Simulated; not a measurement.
**MnO2: exchange against strain, a fit and a prediction**

One exchange coupling of MnO2 was computed for several values of isotropic strain. Fit a simple law to all rows but one, and predict the row left out.

Main program and level: unnamed code; PBEsol with U = 4 eV on Mn d; plane-wave spin-polarised DFT, collinear, PAW, exchange couplings from one run's states; PAW set soft_1.

## Step 1: The starting structure

Symmetry: R-3m, No. 166, trigonal system. The conventional cell has a = 2.857 Å, b = 2.857 Å, c = 13.752 Å, α = 90.00°, β = 90.00°, γ = 120.00°. Mn has 6 O at 1.90 Å nearest. Nearest to O lie 3 Mn at 1.90 Å. Farther neighbours and most contacts between anions are not listed.

## Step 2: The reference run

Input file input.yaml:

```yaml
crystal:
  lattice:
    - [1.4284348394, 0.824707239, 4.5839315268]
    - [-1.4284348394, 0.824707239, 4.5839315268]
    - [0.0, -1.6494144781, 4.5839315268]
  atoms:
    - { symbol: Mn, position: [0.0, 0.0, 0.0], spin: 2.8 }
    - { symbol: O, position: [0.26436449, 0.26436449, 0.26436449] }
    - { symbol: O, position: [0.73563551, 0.73563551, 0.73563551] }
magnetization:
  spin_polarized: true
kpoints:
  mp_grid: { grid: [12, 12, 12] }
  band_path:
    path:
      - [0.0, 0.0, 0.0]
      - [0.5, 0.5, 0.5]
      - [0.8117542938, 0.1882457062, 0.5]
      - [0.5, -0.1882457062, 0.1882457062]
      - [0.5, 0.0, 0.0]
      - [0.0, 0.0, 0.0]
      - [0.3441228531, -0.3441228531, 0.0]
    npoints: 11
hamiltonian:
  xc: pbesol
  hubbard:
    sites: [{ species: Mn, l: d, u_eff: 4.0, starting_ns: occupation_matrices }]
    projectors: ortho-atomic
  pseudopotentials: { kind: paw, paw: { folder: soft_1 }, xc_functional: pbe }
scf:
  occupations: { method: fermi_dirac, width: 0.05 }
  lower_state_search: "off"
output:
  write_bands: true
  eigenstates:
    nscf_kmesh: { grid: [12, 12, 12] }
    top_band: c28
    exchange_couplings: { magnetic: [{ species: Mn }] }
checkpoint:
  read: ground.run
```

On the command line:

```sh
$ dft run input.yaml --threads 4 --pin off --max-ram 8192MiB --backend cpu --events-out ev --progress --plain --runs-dir out
```

Numbers of over 12 decimals in the logs are rounded to 6 here.

What it wrote:

```text
[...]
k-point 0 ↑: bands = [... 10 lower, 3.5169, 6.5086, 6.6308, 6.6308, 6.9344, 10.5280, 10.5280, 14.9079, ... 1 higher]
  k-point 1 ↑: bands = [... 10 lower, 3.4430, 6.1863, 6.6629, 6.7045, 7.0376, 10.2836, 10.4716, 15.2439, ... 1 higher]
  k-point 2 ↑: bands = [... 10 lower, 3.2090, 5.7193, 6.6492, 6.6730, 7.1997, 9.7232, 10.3494, 16.1235, ... 1 higher]
  k-point 188 ↓: bands = [... 10 lower, 6.4121, 6.4121, 10.0875, 10.0875, 11.4995, 12.5677, 12.5677, 17.3428, ... 1 higher]
Occupation matrices written to <dir>
[key lines of the parts left out:]
SCF converged after 13 iterations
Magnetization: 3.0000 μB (15.0000 up, 12.0000 down)
Free energy (F): -4987.727646 eV
Fermi energy:    8.199082 eV
```

Elapsed: 3.6 min, on 4 threads of Intel Xeon Platinum 8259CL at 2.50GHz (Skylake/Cascade Lake), shared host; peak memory 1.4 GiB; 14 min of CPU time.

The state is ferromagnetic, the couplings are taken by the formula for constrained moments, and E = −Σ J_ij e_i·e_j over ordered pairs of unit vectors. The series follows the Mn–Mn pairs at 2.86 Å that are the strongest in this run. The other runs scale the cell and the atoms with it by 1 + ε, without relaxing, and converge the same order anew.

## Step 3: The series

| strain ε (%) | J (meV) | mean-field temperature (K) | largest moment (μB) | cheapest rotation on the mesh | gap |
| --- | --- | --- | --- | --- | --- |
| -4 | 3.981 | 147 | 2.55 | negative | open |
| -2 | 5.669 | 232 | 2.65 | negative | open |
| -1 | 6.437 | 271 | 2.71 | not negative | open |
| 0 | 7.191 | 310 | 2.77 | not negative | open |
| +1 | ? | ? | ? | ? | ? |
| +2 | 8.771 | 390 | 2.89 | not negative | open |
| +4 | 10.54 | 478 | 3.03 | not negative | open |

The cheapest rotation is the lowest energy of a small turn of the moments; a negative one marks a state that is not the lowest by its couplings. Wanted: J at strain ε = +1 %.

## Step 4: The fit

J is a net of several terms, and no law is assured; as a first guess try a power of the distance, |J| ∝ d^(−n), a straight line of ln|J| against ln(1 + ε): ln|J| = a + b ln(1 + ε), with n = −b.

| x = ln(1 + ε) | y = ln\|J\| | x − x̄ | y − ȳ | fit |
| --- | --- | --- | --- | --- |
| -0.04082 | 1.382 | -0.0388 | -0.531 | 1.454 |
| -0.02020 | 1.735 | -0.0182 | -0.178 | 1.698 |
| -0.01005 | 1.862 | -0.00804 | -0.0509 | 1.818 |
| 0 | 1.973 | 0.00201 | 0.0598 | 1.937 |
| 0.01980 | 2.171 | 0.0218 | 0.258 | 2.171 |
| 0.03922 | 2.355 | 0.0412 | 0.442 | 2.401 |

With x̄ = -0.002009 and ȳ = 1.913, least squares gives b = Σ(x − x̄)(y − ȳ)/Σ(x − x̄)² = 11.82 and a = ȳ − b x̄ = 1.937. At x = 0.009950 the line gives y = 2.054, so J = 7.80 meV.

## Step 5: Results

```yaml
j_predicted_by_the_fit: 7.80 meV
j_of_the_withheld_run: 7.95 meV
mean_field_temperature_of_the_withheld_run: 349 K
largest_moment_of_the_withheld_run: 2.83 μB
its_cheapest_rotation_and_gap: not negative, open
```

What this shows: The fit predicts 7.80 meV, and the withheld run gave 7.95 meV: a miss of 1.9 %. The line holds the rows used within 8 % of J. No exponent is read from so poor a fit. In 7 of the 7 runs the program gave no Tyablikov temperature (state not lowest and mean unsettled). Where the cheapest rotation is negative the state is not the lowest by its own couplings, or nearly so, and the mean-field temperature can be that of another order; the fit is made on J alone.

Caveats: Computed site moments are counted inside spheres whose size follows the cell. Atoms were strained with the cell and not relaxed. Temperatures are mean-field values for classical spins, which lie above the model's own transition. Against total energies, these couplings put the other orders at 0.20 meV («antiferro q=(1/2,1/2,1/2) +−», self-consistent 0.18), 58 meV («antiferro q=(0,0,1/2) +−», self-consistent 58) and 59 meV («antiferro q=(0,1/2,1/2) +−», self-consistent 59) a magnetic atom above «ferro +» (free energies at a smearing of 0.05 eV; pairs out to 11.7 Å, the last 1 Å of which moves the sums by up to 0.0013 meV; q in fractions of the reciprocal vectors of the smallest cell). The cell is a computed entry of a database, at its computed volume; whether it is the phase that this substance takes at low temperature was not checked, so the results belong to this structure alone. Left out of this account: 1 Monte Carlo run that failed a check (kept pairs that miss the full mean field or do not join the spins in all directions, a cold end out of equilibrium, or a doubtful anisotropy). The program's own search for lower states was off in the run that this rests on.

[Logs and program files are shortened in this print: banners, set-up blocks, solver, clock and traceback lines can be left out without a mark of their own.]

[Logs are printed without paths, hosts, clocks, repeated set-up lines and the standing remarks that a program may print on its own settings, such as how far it seeks lower states.]

[Hosts, paths, dates, database ids (printed as entryN), source tags and the programs' standing remarks are cut or masked in the printed files.]

[Where a cell is said to come from a database of computed structures, the database is the Materials Project.]
